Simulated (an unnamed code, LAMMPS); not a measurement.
# Glassy 63SiO2-22Al2O3-15ZnO (mol %) (89 atoms) in motion

Wanted: a short trajectory of glassy 63SiO2-22Al2O3-15ZnO (mol %) (89 atoms) with its pair distributions.

Calculated with the unnamed code; Kohn-Sham DFT, PBE, PAW (set soft_2), plane waves.

### 1. The structure

The cell holds 89 atoms: 17 Si, 12 Al, 4 Zn and 56 O. Its edges and angles: a = 10.358 Å, b = 10.358 Å, c = 10.358 Å, α = 90.0°, β = 90.0°, γ = 90.0°. 89 atoms (17 Si, 12 Al, 4 Zn, 56 O) placed at random at 2.7 g/cm³, melted at 4000 K for 10 ps at fixed volume with the Morse and Coulomb pair potential with partial charges (Pedone, Malavasi, Menziani, Cormack and Segre, J. Phys. Chem. B 110, 11780 (2006)). Quenched from 4000 K to 300 K at 20 K/ps and fixed volume, held 10 ps at zero pressure, then minimised at fixed cell.

Limits known from the start: The quench rate of 20 K/ps far exceeds what a furnace or splat quench reaches, so expect more defects and frozen-in strain than in a real sample. The network of bonds at the start is that of the classical potential that made the cell. Only the Γ point is sampled, in a cell whose shortest periodic width is 10 Å.

### 2. The classical run that made the cell

A classical potential makes the cell.

This step: classical MD, Morse and Coulomb pair potential with partial charges (Pedone, Malavasi, Menziani, Cormack and Segre, J. Phys. Chem. B 110, 11780 (2006)) (LAMMPS 22 Jul 2025 - Update 4).

Contents of in.lmp:

```
# melt-quench of Si17Al12Zn4O56
units metal
atom_style charge
boundary p p p
region box block 0 10.6376 0 10.6376 0 10.6376
create_box 4 box
mass 1 28.0850   # Si
mass 2 26.9815   # Al
mass 3 65.3800   # Zn
mass 4 15.9990   # O
create_atoms 1 random 17 579181 NULL overlap 1.5 maxtry 2000
create_atoms 2 random 12 579188 NULL overlap 1.5 maxtry 2000
create_atoms 3 random 4 579195 NULL overlap 1.5 maxtry 2000
create_atoms 4 random 56 579202 NULL overlap 1.5 maxtry 2000
pair_style hybrid/overlay pedone 5.5 coul/long 8.0
pair_coeff * * coul/long
pair_coeff 1 4 pedone 0.340554 2.006700 2.100000 1   # Si-O
pair_coeff 2 4 pedone 0.361581 1.900442 2.164818 0.9   # Al-O
pair_coeff 3 4 pedone 0.001221 3.150679 2.851850 1   # Zn-O
pair_coeff 4 4 pedone 0.042395 1.379316 3.618701 22   # O-O
set type 1 charge 2.4
set type 2 charge 1.8
set type 3 charge 1.2
set type 4 charge -1.2
kspace_style pppm 1.0e-4
neigh_modify delay 0 every 1 check yes
thermo_style custom step time temp pe press density
thermo_modify norm yes
timestep 0.002
thermo 100
min_style cg
minimize 1e-4 1e-4 200 2000
reset_timestep 0
velocity all create 4000 579182 mom yes dist gaussian
# [... 14 lines left out ...]
thermo 1666
fix md all npt temp 300 300 0.2 iso 0 0 2
run 5000 post no
unfix md
thermo 100
min_style cg
minimize 0 1e-3 2000 20000
write_dump all custom glass.dump id type xs ys zs modify sort id
```

The run is started by

```console
lmp -in in.lmp -log none -nocite
```

Numbers of over 12 decimals in the logs are rounded to 6 here.

Output:

```text
LAMMPS (22 Jul 2025 - Update 4)
Created orthogonal box = (0 0 0) to (10.6376 10.6376 10.6376)
Created 17 atoms
Created 12 atoms
Created 4 atoms
Created 56 atoms
PPPM initialization ...
  G vector (1/distance) = 0.38466043
  grid = 12 12 12
  estimated relative force accuracy = 5.2606932e-05
   Step          Time           Temp          PotEng         Press         Density
         0   0              0             -5.5117502      393788.52      2.7019862
        89   0.178          0             -15.303091     -21877.351      2.7019862
Loop for 89 steps with 89 atoms
Minimization stats:
  Stopping criterion = energy tolerance
  Energy initial, next-to-last, final =
     -5.51175022373873  -15.3016548290919  -15.3030909262325
  Force two-norm initial, final = 247.02129 2.7559638
  Iterations, force evaluations = 89 112
   Step          Time           Temp          PotEng         Press         Density
         0   0              4000          -15.303091      18496.059      2.7019862
       500   1              2038.6099     -15.139198     -31647.584      2.7019862
      1000   2              1825.293      -15.102177      6423.7757      2.7019862
Loop for 1000 steps with 89 atoms
[... 3 lines left out ...]
      2499   4.998          3375.1368     -14.736402      42778.506      2.7019862
      3332   6.664          4673.8847     -14.809587     -51923.741      2.7019862
      4165   8.33           4521.3693     -14.701125      16763.296      2.7019862
      4998   9.996          3887.2089     -14.659483      20621.436      2.7019862
      5831   11.662         3853.6497     -14.703766      2404.8253      2.7019862
[... 1 line left out ...]
Loop for 5000 steps with 89 atoms
   Step          Time           Temp          PotEng         Press         Density
[... 12 lines left out ...]
Loop for 92500 steps with 89 atoms
   Step          Time           Temp          PotEng         Press         Density
[... 3 lines left out ...]
    103292   206.584        311.01943     -15.423392      1777.5124      2.9731343
    103500   207            297.08601     -15.427083     -13925.366      2.9270763
Loop for 5000 steps with 89 atoms
   Step          Time           Temp          PotEng         Press         Density
    103500   207            297.08601     -15.427083     -13925.401      2.9270763
    103513   207.026        297.08601     -15.464753     -4431.596       2.9270763
Loop for 13 steps with 89 atoms
Minimization stats:
  Stopping criterion = linesearch alpha is zero
  Energy initial, next-to-last, final =
      -15.427082844469  -15.4647531857901  -15.4647531857901
  Force two-norm initial, final = 10.804447 0.57693083
  Iterations, force evaluations = 13 61
```

### 3. Single point at the start

A single point comes first, to see the forces before anything moves.

Contents of input.yaml:

```yaml
crystal:
  lattice:
    - [10.35762, 0.0, 0.0]
    - [0.0, 10.35762, 0.0]
    - [0.0, 0.0, 10.35762]
  atoms:
    - { symbol: Si, position: [0.09202, 0.79256, 0.88016] }
    - { symbol: Si, position: [0.93826, 0.43476, 0.87249] }
    - { symbol: Si, position: [0.38687, 0.87363, 0.40359] }
    - { symbol: Si, position: [0.87759, 0.63336, 0.38538] }
    - { symbol: Si, position: [0.82885, 0.76808, 0.9791] }
    - { symbol: Si, position: [0.37844, 0.1729, 0.3141] }
    - { symbol: Si, position: [0.28475, 0.87445, 0.66746] }
    - { symbol: Si, position: [0.75013, 0.00151, 0.16585] }
    - { symbol: Si, position: [0.39742, 0.5829, 0.65716] }
    - { symbol: Si, position: [0.70161, 0.40821, 0.02692] }
    - { symbol: Si, position: [0.29108, 0.55243, 0.92258] }
    - { symbol: Si, position: [0.88784, 0.25726, 0.21962] }
    - { symbol: Si, position: [0.03554, 0.14846, 0.83656] }
    - { symbol: Si, position: [0.61803, 0.62025, 0.22936] }
    - { symbol: Si, position: [0.5064, 0.9936, 0.82494] }
    - { symbol: Si, position: [0.5103, 0.17477, 0.05782] }
    - { symbol: Si, position: [0.49871, 0.42668, 0.42766] }
    - { symbol: Al, position: [0.13314, 0.33967, 0.35576] }
    - { symbol: Al, position: [0.71946, 0.24667, 0.49186] }
    - { symbol: Al, position: [0.00791, 0.57926, 0.1402] }
    - { symbol: Al, position: [0.90097, 0.92922, 0.42965] }
    - { symbol: Al, position: [0.456, 0.78918, 0.0513] }
    - { symbol: Al, position: [0.02452, 0.50812, 0.57924] }
    - { symbol: Al, position: [0.21283, 0.61866, 0.34944] }
    - { symbol: Al, position: [0.99481, 0.20094, 0.56716] }
    - { symbol: Al, position: [0.56204, 0.68581, 0.85684] }
    - { symbol: Al, position: [0.65417, 0.95477, 0.46372] }
    - { symbol: Al, position: [0.79406, 0.0433, 0.70163] }
    - { symbol: Al, position: [0.17823, 0.83006, 0.15681] }
    - { symbol: Zn, position: [0.19698, 0.27953, 0.07422] }
    - { symbol: Zn, position: [0.16278, 0.02902, 0.41348] }
    - { symbol: Zn, position: [0.71305, 0.52441, 0.63489] }
    - { symbol: Zn, position: [0.04447, 0.0345, 0.10259] }
    - { symbol: O, position: [0.09609, 0.16072, 0.69505] }
    - { symbol: O, position: [0.55221, 0.60137, 0.7139] }
    - { symbol: O, position: [0.96365, 0.28423, 0.86146] }
    - { symbol: O, position: [0.0011, 0.48717, 0.00172] }
    - { symbol: O, position: [0.32708, 0.86114, 0.10048] }
    - { symbol: O, position: [0.88858, 0.68917, 0.09591] }
    - { symbol: O, position: [0.94222, 0.76291, 0.8677] }
    - { symbol: O, position: [0.18568, 0.66894, 0.9139] }
    - { symbol: O, position: [0.23194, 0.45867, 0.31296] }
    - { symbol: O, position: [0.1167, 0.94959, 0.25364] }
    - { symbol: O, position: [0.51007, 0.85095, 0.89787] }
    - { symbol: O, position: [0.7823, 0.90215, 0.05337] }
    - { symbol: O, position: [0.39709, 0.01859, 0.33784] }
    - { symbol: O, position: [0.5855, 0.30444, 0.0177] }
    - { symbol: O, position: [0.63554, 0.39451, 0.51261] }
    - { symbol: O, position: [0.75601, 0.95328, 0.31576] }
    - { symbol: O, position: [0.352, 0.73094, 0.65968] }
    - { symbol: O, position: [0.04082, 0.28217, 0.22138] }
    - { symbol: O, position: [0.6206, 0.08367, 0.13586] }
    - { symbol: O, position: [0.04613, 0.3482, 0.5029] }
    - { symbol: O, position: [0.65544, 0.52907, 0.10748] }
    - { symbol: O, position: [0.73559, 0.64656, 0.32581] }
    - { symbol: O, position: [0.42872, 0.63508, 0.95897] }
    - { symbol: O, position: [0.4729, 0.09596, 0.93414] }
    - { symbol: O, position: [0.86587, 0.56547, 0.52734] }
    - { symbol: O, position: [0.93711, 0.77424, 0.3993] }
    - { symbol: O, position: [0.87454, 0.10413, 0.16492] }
    - { symbol: O, position: [0.81679, 0.26016, 0.35493] }
    - { symbol: O, position: [0.5278, 0.52655, 0.31556] }
    - { symbol: O, position: [0.99001, 0.06439, 0.46689] }
    - { symbol: O, position: [0.46143, 0.28801, 0.37277] }
    - { symbol: O, position: [0.23431, 0.1983, 0.36913] }
    - { symbol: O, position: [0.64338, 0.02371, 0.76626] }
    - { symbol: O, position: [0.70964, 0.70745, 0.90929] }
    - { symbol: O, position: [0.27104, 0.91586, 0.51865] }
    - { symbol: O, position: [0.39158, 0.97033, 0.72579] }
    - { symbol: O, position: [0.11966, 0.13987, 0.96618] }
    - { symbol: O, position: [0.5598, 0.74926, 0.17023] }
    - { symbol: O, position: [0.91981, 0.04514, 0.81388] }
    - { symbol: O, position: [0.08745, 0.87281, 0.01318] }
    - { symbol: O, position: [0.80765, 0.3375, 0.11816] }
    - { symbol: O, position: [0.32176, 0.51571, 0.77192] }
    - { symbol: O, position: [0.39015, 0.19435, 0.15731] }
    - { symbol: O, position: [0.1351, 0.60223, 0.50191] }
    - { symbol: O, position: [0.13893, 0.67263, 0.19433] }
    - { symbol: O, position: [0.32155, 0.74979, 0.34952] }
    - { symbol: O, position: [0.52611, 0.85454, 0.46272] }
    - { symbol: O, position: [0.41078, 0.49991, 0.5319] }
    - { symbol: O, position: [0.99056, 0.49281, 0.7411] }
    - { symbol: O, position: [0.27057, 0.43296, 0.00541] }
    - { symbol: O, position: [0.62633, 0.11245, 0.48394] }
    - { symbol: O, position: [0.79177, 0.93443, 0.56573] }
    - { symbol: O, position: [0.95589, 0.5329, 0.2959] }
    - { symbol: O, position: [0.83034, 0.20146, 0.61756] }
    - { symbol: O, position: [0.77664, 0.4422, 0.89277] }
    - { symbol: O, position: [0.16289, 0.86094, 0.75996] }
kpoints:
  mp_grid: { grid: [1, 1, 1] }
hamiltonian:
  xc: pbe
scf:
  occupations: { method: fixed }
output:
  forces: true
  stress: true
```

The run is started by

```console
dft run input.yaml --threads 4 --pin off --max-ram 8192MiB --backend cpu --events-out ev --progress --plain --runs-dir out
```

Output:

```text
Engine: dft, aarch64-unknown-linux-gnu
Pseudopotentials: kind: paw
Pseudopotential: Si, paw, valence charge 4, recommended cutoff 420 eV (normal), Si.paw
Pseudopotential: Al, paw, valence charge 3, recommended cutoff 420 eV (normal), Al.paw
Pseudopotential: Zn, paw, valence charge 12, recommended cutoff 420 eV (normal), Zn.paw
Pseudopotential: O, paw, valence charge 6, recommended cutoff 420 eV (normal), O.paw
Functional definition: PBE
  parameter kappa = 0.804
  parameter beta = 0.066725
  exchange = pbe_x(kappa = kappa, mu = beta*pi^2/3)
  correlation = pbe_c(beta = beta)
Crystal: 89 atoms, lattice volume = 1111.168 Å³
Basis set: ecut = 420 eV, 21823 PW (Γ), exchange–correlation on 144×144×144 points (8 copies of the dense FFT grid, shifted against one another)
Bands: 333, of which v1, the nominal top of the filled ones, is band 244 counted from 1 (243 counted from 0)
Symmetry: 1 space group operations
Space group: P1 (ITA 1), of the structure as read, at distance tolerance 1.0e-4 Å
k-points: 1
Non-local potential: Si, projectors of the file, l = 0: 2, l = 1: 2, l = 2: 2
Non-local potential: Al, projectors of the file, l = 0: 2, l = 1: 2, l = 2: 1
Non-local potential: Zn, projectors of the file, l = 0: 2, l = 1: 2, l = 2: 3, l = 3: 1
Non-local potential: O, projectors of the file, l = 0: 2, l = 1: 2, l = 2: 1
PAW form: soft (Blöchl's): semilocal exchange-correlation on the pseudo side does not see the compensation charge
PAW one-centre angular grid: Si, 110 points (default); XC on 64 Gauss nodes
PAW one-centre angular grid: Al, 110 points (default); XC on 64 Gauss nodes
PAW one-centre angular grid: Zn, 590 points (default); XC on 64 Gauss nodes
PAW one-centre angular grid: O, 110 points (default); XC on 64 Gauss nodes
Initial density: superposition of atomic densities (neutral atoms: chi_scale 0, normalization atom), corrected by the library's trained network
Initial wavefunctions: pseudopotential atomic-orbital guess
Functional: x = pbe(κ = 0.804, μ = 0.219515), c = pbe(β = 0.066725)
SCF iter   1: F=—  HF=-62399.260786 eV  |F-HF|=—  |Δ(HF+E_count)|=         —  Δρ=2.42e-3  dr2=9.08e-2  ethr=1.77e-3  ⟨swp⟩=6.0  Hψ=1268  notcnv=0  defer=87
preconditioner: auto → Resta (q_TF=auto, 2.379 Å⁻¹)  ε∞=3.4  [insulator: Δε(μ)=2.732 eV  Ē_g=15.885 eV  n_scr=250 (ndim 8)  ℏωp=24.6 eV  f_vac=0.121  ε∞_Penn≈3.4]
SCF iter   2: F=—  HF=-62399.224854 eV  |F-HF|=—  |Δ(HF+E_count)|=   3.59e-2  Δρ=1.30e-3  dr2=2.35e-2  ethr=1.86e-5  ⟨swp⟩=4.0  Hψ=566  notcnv=0  defer=87
SCF iter   3: F=—  HF=-62399.225640 eV  |F-HF|=—  |Δ(HF+E_count)|=   7.87e-4  Δρ=5.93e-4  dr2=6.13e-3  ethr=4.82e-6  ⟨swp⟩=2.0  Hψ=441  notcnv=0  defer=72
automatic band count: iteration 3 solves 318 bands in place of 333: the levels show a gap, and the empty bands left out lie too high to hold charge; the band table lists the bands solved (type scf.n_extra_bands for more)
SCF iter   4: F=—  HF=-62399.224770 eV  |F-HF|=—  |Δ(HF+E_count)|=   8.70e-4  Δρ=1.87e-4  dr2=4.51e-4  ethr=1.26e-6  ⟨swp⟩=2.0  Hψ=442  notcnv=0  defer=72
SCF iter   5: F=—  HF=-62399.224777 eV  |F-HF|=—  |Δ(HF+E_count)|=   7.33e-6  Δρ=1.29e-4  dr2=1.52e-4  ethr=9.24e-8  ⟨swp⟩=2.0  Hψ=450  notcnv=0  defer=72
SCF iter   6: F=—  HF=-62399.224781 eV  |F-HF|=—  |Δ(HF+E_count)|=   4.32e-6  Δρ=3.32e-5  dr2=1.24e-5  ethr=3.11e-8  ⟨swp⟩=2.0  Hψ=450  notcnv=0  defer=70
SCF iter   7: F=—  HF=-62399.225855 eV  |F-HF|=—  |Δ(HF+E_count)|=   1.07e-3  Δρ=1.77e-5  dr2=3.75e-6  ethr=2.54e-9  ⟨swp⟩=2.0  Hψ=562  notcnv=0  defer=68
SCF iter   8: F=—  HF=-62399.225855 eV  |F-HF|=—  |Δ(HF+E_count)|=   6.32e-7  Δρ=7.71e-6  dr2=8.77e-7  ethr=7.68e-10  ⟨swp⟩=2.0  Hψ=439  notcnv=0  defer=68
SCF iter   9: F=—  HF=-62399.225854 eV  |F-HF|=—  |Δ(HF+E_count)|=   2.93e-7  Δρ=3.28e-6  dr2=1.37e-7  ethr=1.80e-10  ⟨swp⟩=2.0  Hψ=439  notcnv=0  defer=68
SCF iter  10: F=-62399.225854 eV  HF=-62399.225854 eV  |F-HF|=2.60e-8  |Δ(HF+E_count)|=   6.59e-8  Δρ=1.50e-6  dr2=2.64e-8  ethr=2.05e-11  ⟨swp⟩=4.0  Hψ=974  notcnv=0
SCF 1 converged in 10 iterations: F = -62399.225854 eV  dr2 = 2.64e-8
  greatest PAW one-centre occupation: 0.990 electrons in one spin orbital (limit 2), on the Zn atom at site 29 (counted from 0), in its partial waves of l = 2
SCF converged after 10 iterations
Free energy (F): -62399.225854 eV
Harris-Foulkes:  -62399.225854 eV  (|F-HF|=2.60e-8)
Internal energy: -62399.225854 eV  (E = F + TS)
E sigma→0 (E₀):  -62399.225854 eV
Fermi energy:    4.225803 eV
--- Per-component energies (eV) ---
  E_band       = -1560.795248
  E_kinetic    = 11617.363862
  E_local      = -38299.300465  (includes V_loc(G=0)·N_el)
  E_nonlocal   = 5713.169126
  E_hartree    = 14938.200799
  E_xc         = -6143.309849
  E_vxc        = -6685.992030  (∫ρ·V_xc dr)
  E_paw        = -30574.805867  (= ΣΔE_a)
  E_vpaw       = -3782.576701  (= ΣTr[D̂ρ^β])
  E_aug_tail   = 0.142156  (compensation charges beyond the density's cutoff)
  E_ewald      = -19650.685618
  E_smearing   = -0.000000  (= −TS)
  E_closure    = 0.000000  (closes the sum)
  Σ components = -62399.225854   (vs F -62399.225854, Δ=0.00e0)
--- Forces (eV/Å), atoms counted from 1 ---
  atom   1  Si     0.90861090    -0.79141720     1.29576254
  atom   2  Si     0.00073009    -0.65384396     0.88657060
  atom   3  Si     0.20351233     1.09090850     0.86887510
  atom   4  Si     0.05431689    -0.01538880    -1.19212566
  atom   5  Si     1.66008395    -0.20077127     1.57750678
  atom   6  Si    -0.11432262    -0.84397335     0.46502032
  atom   7  Si     1.14595310    -1.47389076     1.07331838
  atom   8  Si    -0.01209073     0.75687463    -0.19857970
  atom   9  Si     0.34204890     1.23400472     1.60181486
  atom  10  Si     1.26063729    -0.81712126     1.12642615
  atom  11  Si     0.54560192     2.39596894    -1.43188028
  atom  12  Si    -1.76075574    -0.58511480     0.35903334
  atom  13  Si    -1.81396373     0.78848099    -1.31768408
  atom  14  Si     0.83604276    -0.62028261    -0.28506373
[...]
atom  88  O     -0.84629316     0.32893171    -1.05514821
  atom  89  O     -0.80992336     0.89325754    -0.82591428
  max |Σ_I F_I| component: 7.60e-5 eV/Å
--- Stress (GPa, compression-positive) ---
        8.553543      -0.458829       0.255377
       -0.458823       7.957266      -0.204732
        0.255378      -0.204740       6.644841
  P = ⅓ Tr σ = 7.7185 GPa (77.185 kbar)
```

It took 7.7 s on 4 threads of Arm Neoverse V2, shared host; peak memory 1.3 GiB; 29 s of CPU time.

Reading the cycles: dr2 is the Hartree energy of the density residual (eV), the measure of convergence; HF is the Harris–Foulkes estimate of the energy, which meets the free energy F at convergence.

The run gave:

- free energy: -62399.2259 eV
- free energy per atom: -701.1149 eV/atom
- SCF cycles: 10
- pressure: 7.719 GPa
- r.m.s. force component: 0.7704 eV/Å
- longest force: 3.245 eV/Å
- Fermi energy: 4.226 eV

The r.m.s. force component of 0.77 eV/Å and the pressure of 7.7 GPa set the starting point.

Length of the force by element:

```csv
element,coordination,atoms,mean length of the force (eV/Å),spread,least,most
Al,all,12,1.00,0.269,0.473,1.32
O,all,56,1.09,0.517,0.143,3.06
Si,all,17,1.77,0.657,0.783,3.24
Zn,all,4,0.708,0.410,0.337,1.40
```

[end of part 1 of 3]

[Logs are printed without paths, hosts, clocks, repeated set-up lines and the standing remarks that a program may print on its own settings, such as how far it seeks lower states.]

[Hosts, paths, dates, database ids (printed as entryN), source tags and the programs' standing remarks are cut or masked in the printed files.]
